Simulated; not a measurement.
# CaZnC2O6 (R-3): Zn_i (4-fold void), q = −1, part 2 of 3

How does the lattice of CaZnC2O6 (R-3) respond to Zn_i (4-fold void) at charge −1, and which states lie at the filling edge? The model is a cell of 80 host atoms with 1 Zn put in.

Plane-wave PAW DFT, PBEsol; relaxation and single points of a defect supercell at fixed charge in a uniform background.

So far: Set-up; Geometry, PBEsol.

### 3. Single point on the relaxed structure

Level of this step: plane-wave PAW DFT, PBEsol; single point of a charged defect supercell on the structure relaxed with PBEsol.

The relaxed structure is kept and the sampling changed to a 2×2×2 shifted mesh. This run also reports how far each state near the gap is spread, and the spin density at the nuclei.

The sampling is now a 2×2×2 shifted mesh.

The input, qm1_M1.point/input.yaml:

```yaml
crystal:
  checkpoint: "../qm1_M1.relax.run"
  host: checkpoint
total_charge: -1
basis:
  ecutwfc: 420
  xc_grid: 2
hamiltonian:
  xc: pbesol
kpoints:
  mp_grid: { grid: [2, 2, 2], shift: [0.5, 0.5, 0.5] }
magnetization:
  spin_polarized: true
  initial_magnetization: 1
  spin_locking: { lock_magnetization: hard }
scf:
  occupations: { method: fermi_dirac, width: 0.01 }
  max_iter: 100
output:
  forces: true
  eigenvalues: true
  charged_corrections:
    epsilon: [3.38, 3.38, 2.61]
    static_epsilon: [10.54, 10.54, 8.61]
    defect_position: [0.181599, 0.181599, 0.181599]
  eigenstates: { localisation: true }
  populations: true
  efg: {}
  band_densities: [{ bands: [v1, v1] }, { bands: [c1, c1] }]
  write_density: true
  write_potential: true
  volumetric_format: npy
checkpoint:
  read: "../qm1_M1.relax.run"
  write: "../qm1_M1.point.run"
  compress: false
  write_wavefunctions: false
  write_every: 100000
```

Launch:

```bash
dft run input.yaml --threads 4 --pin off --max-ram 7536MiB --backend cpu --events-out ev --progress --plain --runs-dir out
```

Numbers of over 12 decimals in the logs are rounded to 6 here.

Output:

```text
[...]
crystal.checkpoint: the structure is that of <dir>, a `relax` run, at its step 17: its result, under pbesol at a charge of -1 e; 81 atoms read, 0 with a starting moment; crystal.structure_sha256 for this input is
[...]
Crystal: 81 atoms, lattice volume = 851.613 Å³
Basis set: ecut = 420 eV, 16631 PW (Γ), exchange–correlation on 162×162×162 points (8 copies of the dense FFT grid, shifted against one another)
Bands: 352, of which v1, the nominal top of the filled ones, is band 271 counted from 1 (270 counted from 0)
Symmetry: 1 space group operations
[...]
k-points: 4 of 8 (time reversal used)
[...]
Stability of the state it starts from, as read at its close in the collinear treatment: not read negative (Ritz values of 1 − χ₀K, real part plus size of imaginary part, from 1.1 to 1.1, by its mixing steps under no symmetry); [...]
Starting moments: Σ|m| = 1 μB on 81 of 81 sites; this step starts from the density that it was given
[...]
iter 1 solved again at ethr=1.13e-6 eV; its pass at ethr=3.10e-3 eV (dr2=6.13e-3 eV) is discarded
[...]
SCF iter   9: F=-74762.721920 eV  HF=-74762.721920 eV  |F-HF|=1.16e-8  |Δ(HF+E_count)|=   1.62e-8  Δρ=6.46e-7 (↑6.12e-7 ↓6.46e-7)  dr2=1.11e-8  dr2_m=7.25e-11  M=1.000 μB ∫|m|=1.071 μB  ethr=5.52e-12  ⟨swp⟩=8.0  Hψ=15159  notcnv=0
SCF 1 converged in 9 iterations: F = -74762.721920 eV  dr2 = 1.11e-8
[...]
SCF converged after 9 iterations
[...]
Magnetization: 1.0000 μB (271.0000 up, 270.0000 down)
Absolute magnetization: 1.0701 μB (∫|ρ↑−ρ↓|, with the PAW one-centre terms)
[...]
Per-site moments (μB) at R_I (Å): [(5.97430612637054e-5, 0.950170), (0.091954, 0.821142), (0.000144587, 0.532605), [... 78 left out ...]
Free energy (F): -74762.721920 eV
[...]
Internal energy: -74762.721920 eV  (E = F + TS)
E sigma→0 (E₀):  -74762.721920 eV
Fermi energy:    8.641360 (↑ 9.291504, ↓ 8.551775) eV
[...]
--- Forces (eV/Å), atoms counted from 1 ---
  atom   1  Ca    -0.00009841     0.00004541    -0.02403154
  atom   2  Zn    -0.00005359     0.00048281    -0.07848512
  [... 1 atom left out ...]
  atom   4  C      0.00003559    -0.00134182     0.21777987
  atom   5  O      0.08766603    -0.03984668     0.01353210
  atom   6  O     -0.00964402     0.09396162     0.01290972
  atom   7  O     -0.07763154    -0.05551164     0.01338899
  [... 11 atoms left out ...]
  atom  19  O      0.01831660     0.02412407    -0.10550531
  [... 8 atoms left out ...]
  atom  28  O      0.01093404    -0.02751567    -0.10568920
  [... 12 atoms left out ...]
  atom  41  Ca    -0.01381556    -0.00821470     0.01972629
  [... 8 atoms left out ...]
  atom  50  O     -0.03007998     0.00437373    -0.10623795
  [... 30 atoms left out ...]
  atom  81  Zn    -0.00032759     0.00017881     0.00632773
  max |Σ_I F_I| component: 3.28e-5 eV/Å
--- PAW observables at the nuclei: V_zz in 10²¹ V/m², potentials from the cell's mean, atoms counted from 1 ---
  [... 2 lines on atoms farther from the defect left out ...]
  atom   2  Zn V_zz =    -1.758039   η = 0.0028   by run symmetry: allowed
            electrostatic potential = -3942.182656 V   contact ρ = 166274.075707 e/Å³   contact ρ_s (e/Å³): all electrons +23.472840, valence +23.065321
  [... 2 lines on atoms farther from the defect left out ...]
  atom   4  C  V_zz =    -3.714258   η = 0.0004   by run symmetry: allowed
[...]
atom   5  O  V_zz =   +11.178707   η = 0.6952   by run symmetry: allowed
[...]
atom   6  O  V_zz =   +11.176935   η = 0.6954   by run symmetry: allowed
[...]
atom   7  O  V_zz =   +11.179902   η = 0.6946   by run symmetry: allowed
[...]
atom  19  O  V_zz =   +13.747750   η = 0.4429   by run symmetry: allowed
[...]
atom  28  O  V_zz =   +13.747420   η = 0.4433   by run symmetry: allowed
[...]
atom  41  Ca V_zz =    -2.349857   η = 0.5862   by run symmetry: allowed
[...]
atom  50  O  V_zz =   +13.749392   η = 0.4429   by run symmetry: allowed
[...]
atom  81  Zn V_zz =   -14.029084   η = 0.0002   by run symmetry: allowed
[...]
F Makov-Payne    = n/a  (the rows are of the electrons' constant alone; dft place-levels tells what screens the charge)
[...]
--- Band table (eV; the first three rows and the last of 8) ---
[...]
[... further k-points left out ...]
--- Löwdin populations: 81 sites ---
  site symbol       q [e]    m [muB]
     0     Ca      8.3030     0.0000
     1     Zn     10.8996     0.3932
  [... 1 atom left out ...]
     3      C      3.8695     0.0115
     4      O      6.6384     0.0476
     5      O      6.6383     0.0475
     6      O      6.6384     0.0475
  [... 11 atoms left out ...]
    18      O      6.8080     0.0003
  [... 8 atoms left out ...]
    27      O      6.8081     0.0003
  [... 12 atoms left out ...]
    40     Ca      8.3102     0.0012
  [... 8 atoms left out ...]
    49      O      6.8081     0.0003
  [... 30 atoms left out ...]
    80     Zn     10.8216     0.1342
  spilling = 0.010926 (of n_electrons = 541.000000)
--- Band densities, each state counted as filled ---
  window                                       electrons  max residual (eV)  cut levels
  bands: [v1, v1]                    1.000000 + 1.000000             2.3e-4           0
  bands: [c1, c1]                    1.000000 + 1.000000             1.0e-4           0
```

Run time: 4.9 min. Hardware: 4 threads of Arm Neoverse V1, shared host; peak memory 5.9 GiB.

In the SCF lines HF is the Harris–Foulkes energy and dr2 the Hartree energy of the density residual, in eV; the loop may stop once dr2 is under the threshold and the program's other checks hold. Hψ counts applications of the Hamiltonian.

Under PBEsol at a 2×2×2 shifted mesh the largest force component on this structure is 0.22 eV/Å, so it isn't at rest in these settings.

From eigenstates.tsv, first k-point; energies on the run's zero. The participation number counts the atoms that a state is spread over, of 81; bands count from 0.

| spin | band | energy (eV) | occupation | participation | largest share on | share |
| --- | --- | --- | --- | --- | --- | --- |
| down | 264 | 5.664 | 1.00 | 43.1 | O79 | 0.03 |
| down | 265 | 5.718 | 1.00 | 12.5 | O40 | 0.12 |
| down | 266 | 5.824 | 1.00 | 6.3 | O50 | 0.26 |
| down | 267 | 5.825 | 1.00 | 6.4 | O19 | 0.24 |
| down | 268 | 6.337 | 1.00 | 7.3 | O28 | 0.21 |
| down | 269 | 8.160 | 1.00 | 8.0 | C4 | 0.21 |
| down | 270 | 8.884 | 0.00 | 8.0 | Zn2 | 0.30 |
| down | 271 | 10.214 | 0.00 | 41.5 | C53 | 0.04 |
| down | 272 | 10.504 | 0.00 | 33.5 | C73 | 0.09 |
| down | 273 | 10.704 | 0.00 | 41.8 | C14 | 0.06 |
| down | 274 | 10.788 | 0.00 | 25.4 | C24 | 0.09 |
| up | 265 | 5.711 | 1.00 | 12.4 | O40 | 0.12 |
| up | 266 | 5.819 | 1.00 | 6.1 | O50 | 0.27 |
| up | 267 | 5.820 | 1.00 | 6.2 | O19 | 0.25 |
| up | 268 | 6.335 | 1.00 | 7.4 | O28 | 0.21 |
| up | 269 | 8.131 | 1.00 | 8.1 | C4 | 0.21 |
| up | 270 | 8.277 | 1.00 | 6.9 | Zn2 | 0.31 |
| up | 271 | 10.184 | 0.00 | 48.1 | C53 | 0.04 |
| up | 272 | 10.435 | 0.00 | 41.6 | C73 | 0.07 |
| up | 273 | 10.684 | 0.00 | 39.8 | C14 | 0.06 |
| up | 274 | 10.757 | 0.00 | 23.6 | C24 | 0.10 |
| up | 275 | 10.762 | 0.00 | 24.1 | C14 | 0.10 |

Under PBEsol at the first k-point of a 2×2×2 shifted mesh, the highest filled state is spin up, spread over 7 of 81 atoms, and the lowest empty one, 0.61 eV above it, is spin down, spread over 8 of 81 atoms.

Löwdin populations of the atoms near the centre, and their excess over far atoms of the same element, which can also hold differences between inequivalent host sites (the log counts sites from 0):

| atom | distance from the centre (Å) | electrons | excess |
| --- | --- | --- | --- |
| Zn81 | 0.40 | 10.822 | 0.317 |
| C4 | 1.60 | 3.870 | 0.553 |
| O5 | 2.18 | 6.638 | -0.016 |
| O6 | 2.18 | 6.638 | -0.016 |
| O7 | 2.19 | 6.638 | -0.016 |
| O28 | 2.44 | 6.808 | 0.154 |
| O50 | 2.44 | 6.808 | 0.154 |
| O19 | 2.44 | 6.808 | 0.154 |

The largest moments in the atoms' spheres: Zn2 0.09, Zn81 0.05, O5 0.04, O6 0.04, O7 0.04, O9 0.02 μB.

Isotropic hyperfine couplings from the contact spin densities (Fermi contact term with core polarisation, no dipolar part), the largest:

| atom | isotope | distance from the centre (Å) | contact spin density (e/Å³) | A (MHz) |
| --- | --- | --- | --- | --- |
| Zn2 | 67Zn | 2.81 | 23.5 | 974.8 |
| Zn81 | 67Zn | 0.40 | 5.47 | 227.1 |
| O5 | 17O | 2.18 | 0.852 | -76.6 |
| O6 | 17O | 2.18 | 0.852 | -76.5 |
| O7 | 17O | 2.19 | 0.851 | -76.5 |
| O8 | 17O | 4.11 | 0.491 | -44.1 |
| O9 | 17O | 4.11 | 0.491 | -44.1 |
| O10 | 17O | 4.11 | 0.491 | -44.1 |
| Zn52 | 67Zn | 5.19 | 0.173 | 7.2 |
| Zn62 | 67Zn | 5.19 | 0.173 | 7.2 |

Spin density in the ac plane at fractional y = 0.182, through the centre, with atoms of C and O and Zn within 0.45 Å of it.

Ten even steps from '0' (0.00 e/Å³) to '9' (0.11 e/Å³), each cell a mean:
```
0000000000000000000000000000000000
0000000000000000000000000000000000
0000000000000000000000000000000000
0000000000000000000000000000000000
0000000000000000000000000000000000
0000000000000000000000000000000000
0000000000000000000000000000000000
0000000000000000000000000000000000
0000000000000000000000000000000000
0000000000000000000000000000000000
0000000000000000000000000000000000
0000001100000000000000000000000000
0000000341000000000000000000000010
1100010011000000000000000000000000
1310023310000000000000000000000000
0000024664200000000000000000000000
0000024798531000000000000000000000
0000012589864100000000000000000000
0000002136875200000000000000000000
0000001213444210010000000000000000
0000000001222110000000000000000000
0000000000000000000000000000000000
0000000000000000000000000000000000
0000000000000000000000000000000000
```
Columns run along a (12.0 Å), rows up along c (12.0 Å). Atoms in or near the plane, at fractional coordinates: C at (0.13, 0.13), O at (0.99, 0.41), O at (0.25, 0.50), O at (0.75, 0.47), Zn at (0.19, 0.19).

Valence density in the ac plane at fractional y = 0.182, through the centre, with atoms of C and O and Zn within 0.45 Å of it. It is the smooth field of the valence electrons, not physical close to the nuclei.

Ten steps, logarithmic in the rise over the least value, from '0' (0 e/Å³) to '9' (22 e/Å³), each cell a mean:
```
1000013442100001221000245531000011
3310012344210001233210124542100012
4442111233210000133321012232100012
2343112343210000012221112221100000
0122111366420000000010012442100000
0000000135531111100000001344211111
2100000012221123331000000122211233
4421000000111012454310000001110134
4543210000000001245532000000000013
2344321100000000023443210000000001
0122344420000000001233332000000000
1000135653100000000012345310001222
4200013565310001222100246642001245
6521001244320001234310024654100135
5542000122210000124431011333200013
2332100122210000002332111222100000
0112221112331100000011112343200000
0012355311222111110000001255421000
1112379842111112333100000124431122
3333348973110001355420000001221123
4444433554210000135542100000000113
2344432222110000012443210000000001
0112333210000000000123321000000000
0000123321000001100002343210000000
```
Columns run along a (12.0 Å), rows up along c (12.0 Å). Atoms in or near the plane, at fractional coordinates: C at (0.13, 0.13), O at (0.99, 0.41), O at (0.25, 0.50), O at (0.75, 0.47), Zn at (0.19, 0.19).

Electrostatic potential energy in the ac plane at fractional y = 0.182, through the centre, with atoms of C and O and Zn within 0.45 Å of it. With pseudopotentials it is smooth inside the atoms' cores, unlike the true potential.

Ten even steps from '0' (-28 eV) to '9' (12 eV), each cell a mean:
```
9999997458999999999999851379999999
7899999746999999867999985248999998
5369987678999999986799887789999998
8647985224799999999899864468999999
9999997300269999999999974114799999
9999999731037999999999997312489999
8899999986446898679999999864578987
2578999999888998314789999998889973
2002689999999999830147999999999997
8620268999999999986202689999999999
9986454589999999999852478999999999
9999861017999999999987633699999999
5899997101799999999999840048999852
0289999853699988976799985005999971
3159999877889999985479998767999997
9878999864578999999889986568999999
9987668874236899999999986213689999
9996212587545789999999998410269999
9998300027887888768999999852137999
6767730003799999711589999997657997
4420375212689999972147899999999998
9761037866789999998513789999999999
9998547899999999999865679999999999
9999987799999999999998756899999999
```
Columns run along a (12.0 Å; values clipped at the 3rd and 97th percentile), rows up along c (12.0 Å). Atoms in or near the plane, at fractional coordinates: C at (0.13, 0.13), O at (0.99, 0.41), O at (0.25, 0.50), O at (0.75, 0.47), Zn at (0.19, 0.19).

(Part 2 of 3 ends here.)

[Logs are printed without paths, hosts, clocks, repeated set-up lines and the standing remarks that a program may print on its own settings, such as how far it seeks lower states.]

[Hosts, paths, dates, database ids (printed as entryN), source tags and the programs' standing remarks are cut or masked in the printed files.]

[A defect's name tells the site on which it was built; relaxed atoms can leave that site.]

[For some hosts the program warned that the k-mesh of the response run may be too coarse for force constants and the static dielectric constant; such warnings are not shown here.]
